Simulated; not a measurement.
# Collinear magnetic orders of CuWO4

Does CuWO4 prefer parallel or opposed moments?

Program: an electronic-structure code. Level of theory: PBE with U = 6 eV on Cu d; plane-wave spin-polarised DFT, collinear, default PAW files, self-consistent single point. Results are calculated unless marked as measured.

Report form: the programs' logs are mostly left out.

## 1. The structure

The cell holds 12 atoms: 2 Cu, 2 W and 8 O. Cell: a = 4.696 Å, b = 4.874 Å, c = 5.829 Å, α = 88.4°, β = 82.8°, γ = 87.6°.

## 2. Order 1, typed as ferro ++

The density is converged from the given moments; the state reached depends on that start.

All moments start parallel, the simplest order.

Contents of input.yaml:

```yaml
crystal:
  lattice:
    - [4.6964, 0.0, 0.0]
    - [0.2074845662, 4.8691813598, 0.0]
    - [0.7315390857, 0.1347758051, 5.7810405412]
  atoms:
    - { symbol: Cu, position: [0.4962, 0.7638, 0.6621], spin: 1.0 }
    - { symbol: Cu, position: [0.5038, 0.2362, 0.3379], spin: 1.0 }
    - { symbol: W, position: [0.0166, 0.733, 0.1745] }
    - { symbol: W, position: [0.9834, 0.267, 0.8255] }
    - { symbol: O, position: [0.2481, 0.5829, 0.3556] }
    - { symbol: O, position: [0.7519, 0.4171, 0.6444] }
    - { symbol: O, position: [0.2243, 0.5676, 0.8769] }
    - { symbol: O, position: [0.7757, 0.4324, 0.1231] }
    - { symbol: O, position: [0.7293, 0.9044, 0.3859] }
    - { symbol: O, position: [0.2707, 0.0956, 0.6141] }
    - { symbol: O, position: [0.7845, 0.9488, 0.9036] }
    - { symbol: O, position: [0.2155, 0.0512, 0.0964] }
magnetization:
  spin_polarized: true
kpoints:
  mp_grid: { grid: [6, 6, 6] }
hamiltonian:
  xc: pbe
  hubbard: { sites: [{ species: Cu, l: d, u_eff: 6.0 }] }
scf:
  occupations: { method: fermi_dirac, width: 0.02 }
checkpoint:
  write: ground.run
  compress: false
  write_wavefunctions: false
  write_every: 100000
```

Started as:

```
$ dft run input.yaml --threads 4 --pin off --max-ram 15360MiB --backend cpu --events-out ev --progress --plain --runs-dir out
```

Run time: 4.2 min. Hardware: 4 threads of Arm Neoverse V1, shared host; peak memory 5.6 GiB; 16 min of CPU time.

Site moment by atom:

```tsv
atom	site moment (μB)
Cu1	0.706
Cu2	0.706
W3	0.009
W4	0.009
O5	0.043
O6	0.043
O7	0.050
O8	0.050
O9	0.117
O10	0.117
O11	0.021
O12	0.021
```

The run ends ferromagnetic, with moments up to 0.706 μB.

## 3. Run 2 (antiferro +−)

Opposed moments come next; the k mesh has the same density, so that energies compare.

The shells start from the occupation matrices of the lowest run so far, in the hope that the orders share one orbital state.

Edit input.yaml of step 2 so:

```diff
@@ -7,3 +7,3 @@
     - { symbol: Cu, position: [0.4962, 0.7638, 0.6621], spin: 1.0 }
-    - { symbol: Cu, position: [0.5038, 0.2362, 0.3379], spin: 1.0 }
+    - { symbol: Cu, position: [0.5038, 0.2362, 0.3379], spin: -1.0 }
     - { symbol: W, position: [0.0166, 0.733, 0.1745] }
@@ -24,5 +24,38 @@
   xc: pbe
-  hubbard: { sites: [{ species: Cu, l: d, u_eff: 6.0 }] }
+  hubbard:
+    occupation_matrices:
+      a0_more:
+        matrix:
+          - [0.9941, -0.0011, -0.0004, -0.0016, -0.0035]
+          - [-0.0011, 0.9912, -0.004, 0.0, -0.0012]
+          - [-0.0004, -0.004, 0.9931, 0.0008, -0.0002]
+          - [-0.0016, 0.0, 0.0008, 0.9951, -0.0022]
+          - [-0.0035, -0.0012, -0.0002, -0.0022, 0.9914]
+      a0_less:
+        matrix:
+          - [0.8474, -0.139, -0.0788, -0.0846, -0.2159]
+          - [-0.139, 0.8605, -0.0785, -0.0779, -0.2006]
+          - [-0.0788, -0.0785, 0.9505, -0.0434, -0.1136]
+          - [-0.0846, -0.0779, -0.0434, 0.9482, -0.1223]
+          - [-0.2159, -0.2006, -0.1136, -0.1223, 0.6839]
+      a1_more:
+        matrix:
+          - [0.9941, -0.0011, -0.0004, -0.0016, -0.0035]
+          - [-0.0011, 0.9912, -0.004, 0.0, -0.0012]
+          - [-0.0004, -0.004, 0.9931, 0.0008, -0.0002]
+          - [-0.0016, 0.0, 0.0008, 0.9951, -0.0022]
+          - [-0.0035, -0.0012, -0.0002, -0.0022, 0.9914]
+      a1_less:
+        matrix:
+          - [0.8474, -0.139, -0.0788, -0.0846, -0.2159]
+          - [-0.139, 0.8605, -0.0785, -0.0779, -0.2006]
+          - [-0.0788, -0.0785, 0.9505, -0.0434, -0.1136]
+          - [-0.0846, -0.0779, -0.0434, 0.9482, -0.1223]
+          - [-0.2159, -0.2006, -0.1136, -0.1223, 0.6839]
+    sites:
+      - { site: 0, l: d, u_eff: 6.0, starting_ns: [{ spin: up, occupation_matrix: a0_more }, { spin: down, occupation_matrix: a0_less }] }
+      - { site: 1, l: d, u_eff: 6.0, starting_ns: [{ spin: up, occupation_matrix: a1_less }, { spin: down, occupation_matrix: a1_more }] }
 scf:
   occupations: { method: fermi_dirac, width: 0.02 }
+  lower_state_search: "off"
 checkpoint:
```

Elapsed: 1.9 min, on 4 threads; peak memory 1.8 GiB.

Site moment by atom:

```tsv
atom	site moment (μB)
Cu1	0.699
Cu2	-0.699
W3	-0.004
W4	0.004
O5	-0.033
O6	0.033
O7	0.032
O8	-0.032
O9	-0.008
O10	0.008
O11	-0.002
O12	0.002
```

The run ends antiferromagnetic, with moments up to 0.699 μB, 1.07 meV an atom below the first run in free energy.

## 4. Run 3 (antiferro q=(0,1/2,0) +−−+)

Wavevectors q are in fractions of the reciprocal vectors of the first cell as typed.

The shells start from the occupation matrices of the lowest run so far, in the hope that the orders share one orbital state.

This order needs a doubled cell of 24 atoms.

Contents of input.yaml:

```yaml
crystal:
  lattice:
    - [4.6964, 0.0, 0.0]
    - [0.4149691324, 9.7383627196, 0.0]
    - [0.7315390857, 0.1347758051, 5.7810405412]
  atoms:
    - { symbol: Cu, position: [0.4962, 0.3819, 0.6621], spin: 1.0 }
    - { symbol: Cu, position: [0.4962, 0.8819, 0.6621], spin: -1.0 }
    - { symbol: Cu, position: [0.5038, 0.1181, 0.3379], spin: -1.0 }
    - { symbol: Cu, position: [0.5038, 0.6181, 0.3379], spin: 1.0 }
    - { symbol: W, position: [0.0166, 0.3665, 0.1745] }
    - { symbol: W, position: [0.0166, 0.8665, 0.1745] }
    - { symbol: W, position: [0.9834, 0.1335, 0.8255] }
    - { symbol: W, position: [0.9834, 0.6335, 0.8255] }
    - { symbol: O, position: [0.2481, 0.29145, 0.3556] }
    - { symbol: O, position: [0.2481, 0.79145, 0.3556] }
    - { symbol: O, position: [0.7519, 0.20855, 0.6444] }
    - { symbol: O, position: [0.7519, 0.70855, 0.6444] }
    - { symbol: O, position: [0.2243, 0.2838, 0.8769] }
    - { symbol: O, position: [0.2243, 0.7838, 0.8769] }
    - { symbol: O, position: [0.7757, 0.2162, 0.1231] }
    - { symbol: O, position: [0.7757, 0.7162, 0.1231] }
    - { symbol: O, position: [0.7293, 0.4522, 0.3859] }
    - { symbol: O, position: [0.7293, 0.9522, 0.3859] }
    - { symbol: O, position: [0.2707, 0.0478, 0.6141] }
    - { symbol: O, position: [0.2707, 0.5478, 0.6141] }
    - { symbol: O, position: [0.7845, 0.4744, 0.9036] }
    - { symbol: O, position: [0.7845, 0.9744, 0.9036] }
    - { symbol: O, position: [0.2155, 0.0256, 0.0964] }
    - { symbol: O, position: [0.2155, 0.5256, 0.0964] }
magnetization:
  spin_polarized: true
kpoints:
  mp_grid: { grid: [6, 3, 6] }
hamiltonian:
  xc: pbe
  hubbard:
    occupation_matrices:
      a0_more:
        matrix:
          - [0.994, -0.0012, -0.0005, -0.0016, -0.0037]
          - [-0.0012, 0.9908, -0.0042, -0.0001, -0.0015]
          - [-0.0005, -0.0042, 0.993, 0.0008, -0.0003]
          - [-0.0016, -0.0001, 0.0008, 0.9951, -0.0023]
          - [-0.0037, -0.0015, -0.0003, -0.0023, 0.991]
      a0_less:
        matrix:
          - [0.8505, -0.138, -0.0789, -0.0831, -0.2126]
          - [-0.138, 0.8598, -0.0794, -0.0775, -0.2002]
          - [-0.0789, -0.0794, 0.9497, -0.0435, -0.1141]
          - [-0.0831, -0.0775, -0.0435, 0.9491, -0.1206]
          - [-0.2126, -0.2002, -0.1141, -0.1206, 0.6872]
      a1_more:
        matrix:
          - [0.994, -0.0012, -0.0005, -0.0016, -0.0037]
          - [-0.0012, 0.9908, -0.0042, -0.0001, -0.0015]
          - [-0.0005, -0.0042, 0.993, 0.0008, -0.0003]
          - [-0.0016, -0.0001, 0.0008, 0.9951, -0.0023]
          - [-0.0037, -0.0015, -0.0003, -0.0023, 0.991]
      a1_less:
        matrix:
          - [0.8505, -0.138, -0.0789, -0.0831, -0.2126]
          - [-0.138, 0.8598, -0.0794, -0.0775, -0.2002]
          - [-0.0789, -0.0794, 0.9497, -0.0435, -0.1141]
          - [-0.0831, -0.0775, -0.0435, 0.9491, -0.1206]
          - [-0.2126, -0.2002, -0.1141, -0.1206, 0.6872]
    sites:
      - { site: 0, l: d, u_eff: 6.0, starting_ns: [{ spin: up, occupation_matrix: a0_more }, { spin: down, occupation_matrix: a0_less }] }
      - { site: 1, l: d, u_eff: 6.0, starting_ns: [{ spin: up, occupation_matrix: a0_less }, { spin: down, occupation_matrix: a0_more }] }
      - { site: 2, l: d, u_eff: 6.0, starting_ns: [{ spin: up, occupation_matrix: a1_less }, { spin: down, occupation_matrix: a1_more }] }
      - { site: 3, l: d, u_eff: 6.0, starting_ns: [{ spin: up, occupation_matrix: a1_more }, { spin: down, occupation_matrix: a1_less }] }
scf:
  occupations: { method: fermi_dirac, width: 0.02 }
  lower_state_search: "off"
checkpoint:
  write: ground.run
  compress: false
  write_wavefunctions: false
  write_every: 100000
```

It took 78 s on 4 threads; peak memory 3.3 GiB; 5.1 min of CPU time.

Site moment by atom:

```tsv
atom	site moment (μB)
Cu1	0.700
Cu2	-0.700
Cu3	-0.700
Cu4	0.700
W5	-0.002
W6	0.002
W7	0.002
W8	-0.002
O9	-0.030
O10	0.030
O11	0.030
O12	-0.030
O13	0.037
O14	-0.037
O15	-0.037
O16	0.037
O17	0.106
O18	-0.106
O19	-0.106
O20	0.106
O21	0.003
O22	-0.003
O23	-0.003
O24	0.003
```

The run ends antiferromagnetic, with moments up to 0.700 μB, 1.33 meV an atom below the first run in free energy.

## 5. Start 4: antiferro q=(1/2,0,0) +−−+

To compare like with like, the orbital state of the lowest run so far is carried over.

This order needs a doubled cell of 24 atoms.

This run holds the same structure in another cell (a 4.696 → 9.393 Å, b 9.747 → 4.874 Å).

Contents of input.yaml:

```yaml
crystal:
  lattice:
    - [9.3928, 0.0, 0.0]
    - [0.2074845662, 4.8691813598, 0.0]
    - [0.7315390857, 0.1347758051, 5.7810405412]
  atoms:
    - { symbol: Cu, position: [0.2481, 0.7638, 0.6621], spin: 1.0 }
    - { symbol: Cu, position: [0.7481, 0.7638, 0.6621], spin: -1.0 }
    - { symbol: Cu, position: [0.2519, 0.2362, 0.3379], spin: -1.0 }
    - { symbol: Cu, position: [0.7519, 0.2362, 0.3379], spin: 1.0 }
    - { symbol: W, position: [0.0083, 0.733, 0.1745] }
    - { symbol: W, position: [0.5083, 0.733, 0.1745] }
    - { symbol: W, position: [0.4917, 0.267, 0.8255] }
    - { symbol: W, position: [0.9917, 0.267, 0.8255] }
    - { symbol: O, position: [0.12405, 0.5829, 0.3556] }
    - { symbol: O, position: [0.62405, 0.5829, 0.3556] }
    - { symbol: O, position: [0.37595, 0.4171, 0.6444] }
    - { symbol: O, position: [0.87595, 0.4171, 0.6444] }
    - { symbol: O, position: [0.11215, 0.5676, 0.8769] }
    - { symbol: O, position: [0.61215, 0.5676, 0.8769] }
    - { symbol: O, position: [0.38785, 0.4324, 0.1231] }
    - { symbol: O, position: [0.88785, 0.4324, 0.1231] }
    - { symbol: O, position: [0.36465, 0.9044, 0.3859] }
    - { symbol: O, position: [0.86465, 0.9044, 0.3859] }
    - { symbol: O, position: [0.13535, 0.0956, 0.6141] }
    - { symbol: O, position: [0.63535, 0.0956, 0.6141] }
    - { symbol: O, position: [0.39225, 0.9488, 0.9036] }
    - { symbol: O, position: [0.89225, 0.9488, 0.9036] }
    - { symbol: O, position: [0.10775, 0.0512, 0.0964] }
    - { symbol: O, position: [0.60775, 0.0512, 0.0964] }
magnetization:
  spin_polarized: true
kpoints:
  mp_grid: { grid: [3, 6, 6] }
hamiltonian:
  xc: pbe
  hubbard:
    occupation_matrices:
      a0_more:
        matrix:
          - [0.994, -0.0012, -0.0005, -0.0017, -0.0037]
          - [-0.0012, 0.9908, -0.0042, -0.0001, -0.0015]
          - [-0.0005, -0.0042, 0.9929, 0.0008, -0.0003]
          - [-0.0017, -0.0001, 0.0008, 0.9951, -0.0023]
          - [-0.0037, -0.0015, -0.0003, -0.0023, 0.9909]
      a0_less:
        matrix:
          - [0.8493, -0.1384, -0.0786, -0.0836, -0.2138]
          - [-0.1384, 0.8601, -0.0788, -0.0776, -0.2003]
          - [-0.0786, -0.0788, 0.9505, -0.0433, -0.1136]
          - [-0.0836, -0.0776, -0.0433, 0.9488, -0.1211]
          - [-0.2138, -0.2003, -0.1136, -0.1211, 0.6862]
      a1_more:
        matrix:
          - [0.994, -0.0012, -0.0005, -0.0017, -0.0037]
          - [-0.0012, 0.9908, -0.0042, -0.0001, -0.0015]
          - [-0.0005, -0.0042, 0.9929, 0.0008, -0.0003]
          - [-0.0017, -0.0001, 0.0008, 0.9951, -0.0023]
          - [-0.0037, -0.0015, -0.0003, -0.0023, 0.9909]
      a1_less:
        matrix:
          - [0.8493, -0.1384, -0.0786, -0.0836, -0.2138]
          - [-0.1384, 0.8601, -0.0788, -0.0776, -0.2003]
          - [-0.0786, -0.0788, 0.9505, -0.0433, -0.1136]
          - [-0.0836, -0.0776, -0.0433, 0.9488, -0.1211]
          - [-0.2138, -0.2003, -0.1136, -0.1211, 0.6862]
    sites:
      - { site: 0, l: d, u_eff: 6.0, starting_ns: [{ spin: up, occupation_matrix: a0_more }, { spin: down, occupation_matrix: a0_less }] }
      - { site: 1, l: d, u_eff: 6.0, starting_ns: [{ spin: up, occupation_matrix: a0_less }, { spin: down, occupation_matrix: a0_more }] }
      - { site: 2, l: d, u_eff: 6.0, starting_ns: [{ spin: up, occupation_matrix: a1_less }, { spin: down, occupation_matrix: a1_more }] }
      - { site: 3, l: d, u_eff: 6.0, starting_ns: [{ spin: up, occupation_matrix: a1_more }, { spin: down, occupation_matrix: a1_less }] }
scf:
  occupations: { method: fermi_dirac, width: 0.02 }
  lower_state_search: "off"
checkpoint:
  write: ground.run
  compress: false
  write_wavefunctions: false
  write_every: 100000
```

Wall time 81 s (4 threads); peak memory 3.3 GiB; 5.3 min of CPU time.

The run ends antiferromagnetic, with moments up to 0.703 μB.

## 6. Run 5 (antiferro q=(1/2,0,0) +−+−)

To compare like with like, the orbital state of the lowest run so far is carried over.

This order needs a doubled cell of 24 atoms.

Edit input.yaml of step 5 so:

```diff
@@ -8,4 +8,4 @@
     - { symbol: Cu, position: [0.7481, 0.7638, 0.6621], spin: -1.0 }
-    - { symbol: Cu, position: [0.2519, 0.2362, 0.3379], spin: -1.0 }
-    - { symbol: Cu, position: [0.7519, 0.2362, 0.3379], spin: 1.0 }
+    - { symbol: Cu, position: [0.2519, 0.2362, 0.3379], spin: 1.0 }
+    - { symbol: Cu, position: [0.7519, 0.2362, 0.3379], spin: -1.0 }
     - { symbol: W, position: [0.0083, 0.733, 0.1745] }
@@ -69,4 +69,4 @@
       - { site: 1, l: d, u_eff: 6.0, starting_ns: [{ spin: up, occupation_matrix: a0_less }, { spin: down, occupation_matrix: a0_more }] }
-      - { site: 2, l: d, u_eff: 6.0, starting_ns: [{ spin: up, occupation_matrix: a1_less }, { spin: down, occupation_matrix: a1_more }] }
-      - { site: 3, l: d, u_eff: 6.0, starting_ns: [{ spin: up, occupation_matrix: a1_more }, { spin: down, occupation_matrix: a1_less }] }
+      - { site: 2, l: d, u_eff: 6.0, starting_ns: [{ spin: up, occupation_matrix: a1_more }, { spin: down, occupation_matrix: a1_less }] }
+      - { site: 3, l: d, u_eff: 6.0, starting_ns: [{ spin: up, occupation_matrix: a1_less }, { spin: down, occupation_matrix: a1_more }] }
 scf:
```

Run time: 81 s. Hardware: 4 threads; peak memory 3.4 GiB; 5.3 min of CPU time.

The run ends antiferromagnetic, with moments up to 0.699 μB, 1.54 meV an atom below the first run in free energy.

## 7. Start 6: antiferro q=(0,1/2,0) +−−+

An open shell under U can end in several orbital states, so this order is run again from the occupation matrices of the lowest run so far.

Contents of input.yaml:

```yaml
crystal:
  lattice:
    - [4.6964, 0.0, 0.0]
    - [0.4149691324, 9.7383627196, 0.0]
    - [0.7315390857, 0.1347758051, 5.7810405412]
  atoms:
    - { symbol: Cu, position: [0.4962, 0.3819, 0.6621], spin: 1.0 }
    - { symbol: Cu, position: [0.4962, 0.8819, 0.6621], spin: -1.0 }
    - { symbol: Cu, position: [0.5038, 0.1181, 0.3379], spin: -1.0 }
    - { symbol: Cu, position: [0.5038, 0.6181, 0.3379], spin: 1.0 }
    - { symbol: W, position: [0.0166, 0.3665, 0.1745] }
    - { symbol: W, position: [0.0166, 0.8665, 0.1745] }
    - { symbol: W, position: [0.9834, 0.1335, 0.8255] }
    - { symbol: W, position: [0.9834, 0.6335, 0.8255] }
    - { symbol: O, position: [0.2481, 0.29145, 0.3556] }
    - { symbol: O, position: [0.2481, 0.79145, 0.3556] }
    - { symbol: O, position: [0.7519, 0.20855, 0.6444] }
    - { symbol: O, position: [0.7519, 0.70855, 0.6444] }
    - { symbol: O, position: [0.2243, 0.2838, 0.8769] }
    - { symbol: O, position: [0.2243, 0.7838, 0.8769] }
    - { symbol: O, position: [0.7757, 0.2162, 0.1231] }
    - { symbol: O, position: [0.7757, 0.7162, 0.1231] }
    - { symbol: O, position: [0.7293, 0.4522, 0.3859] }
    - { symbol: O, position: [0.7293, 0.9522, 0.3859] }
    - { symbol: O, position: [0.2707, 0.0478, 0.6141] }
    - { symbol: O, position: [0.2707, 0.5478, 0.6141] }
    - { symbol: O, position: [0.7845, 0.4744, 0.9036] }
    - { symbol: O, position: [0.7845, 0.9744, 0.9036] }
    - { symbol: O, position: [0.2155, 0.0256, 0.0964] }
    - { symbol: O, position: [0.2155, 0.5256, 0.0964] }
magnetization:
  spin_polarized: true
kpoints:
  mp_grid: { grid: [6, 3, 6] }
hamiltonian:
  xc: pbe
  hubbard:
    occupation_matrices:
      a0_more:
        matrix:
          - [0.9939, -0.0013, -0.0005, -0.0017, -0.0037]
          - [-0.0013, 0.9907, -0.0042, -0.0001, -0.0015]
          - [-0.0005, -0.0042, 0.9929, 0.0008, -0.0004]
          - [-0.0017, -0.0001, 0.0008, 0.9951, -0.0023]
          - [-0.0037, -0.0015, -0.0004, -0.0023, 0.9908]
      a0_less:
        matrix:
          - [0.8499, -0.1383, -0.0787, -0.0832, -0.2132]
          - [-0.1383, 0.8598, -0.0791, -0.0775, -0.2005]
          - [-0.0787, -0.0791, 0.9501, -0.0433, -0.1138]
          - [-0.0832, -0.0775, -0.0433, 0.9491, -0.1206]
          - [-0.2132, -0.2005, -0.1138, -0.1206, 0.6868]
      a1_more:
        matrix:
          - [0.9939, -0.0013, -0.0005, -0.0017, -0.0037]
          - [-0.0013, 0.9907, -0.0042, -0.0001, -0.0015]
          - [-0.0005, -0.0042, 0.9929, 0.0008, -0.0004]
          - [-0.0017, -0.0001, 0.0008, 0.9951, -0.0023]
          - [-0.0037, -0.0015, -0.0004, -0.0023, 0.9908]
      a1_less:
        matrix:
          - [0.8499, -0.1383, -0.0787, -0.0832, -0.2132]
          - [-0.1383, 0.8598, -0.0791, -0.0775, -0.2005]
          - [-0.0787, -0.0791, 0.9501, -0.0433, -0.1138]
          - [-0.0832, -0.0775, -0.0433, 0.9491, -0.1206]
          - [-0.2132, -0.2005, -0.1138, -0.1206, 0.6868]
    sites:
      - { site: 0, l: d, u_eff: 6.0, starting_ns: [{ spin: up, occupation_matrix: a0_more }, { spin: down, occupation_matrix: a0_less }] }
      - { site: 1, l: d, u_eff: 6.0, starting_ns: [{ spin: up, occupation_matrix: a0_less }, { spin: down, occupation_matrix: a0_more }] }
      - { site: 2, l: d, u_eff: 6.0, starting_ns: [{ spin: up, occupation_matrix: a1_less }, { spin: down, occupation_matrix: a1_more }] }
      - { site: 3, l: d, u_eff: 6.0, starting_ns: [{ spin: up, occupation_matrix: a1_more }, { spin: down, occupation_matrix: a1_less }] }
scf:
  occupations: { method: fermi_dirac, width: 0.02 }
  lower_state_search: "off"
checkpoint:
  write: ground.run
  compress: false
  write_wavefunctions: false
  write_every: 100000
```

Elapsed: 76 s, on 4 threads; peak memory 3.3 GiB; 5 min of CPU time.

The run ends antiferromagnetic, with moments up to 0.700 μB, 1.33 meV an atom below the first run in free energy.

It ends on the same state as the earlier run of this order.

(Part 1 of 2 ends here.)

[Logs and program files are shortened in this print: banners, set-up blocks, solver, clock and traceback lines can be left out without a mark of their own.]

[Logs are printed without paths, hosts, clocks, repeated set-up lines and the standing remarks that a program may print on its own settings, such as how far it seeks lower states.]

[Hosts, paths, dates, database ids (printed as entryN), source tags and the programs' standing remarks are cut or masked in the printed files.]

[Where a cell is said to come from a database of computed structures, the database is the Materials Project.]
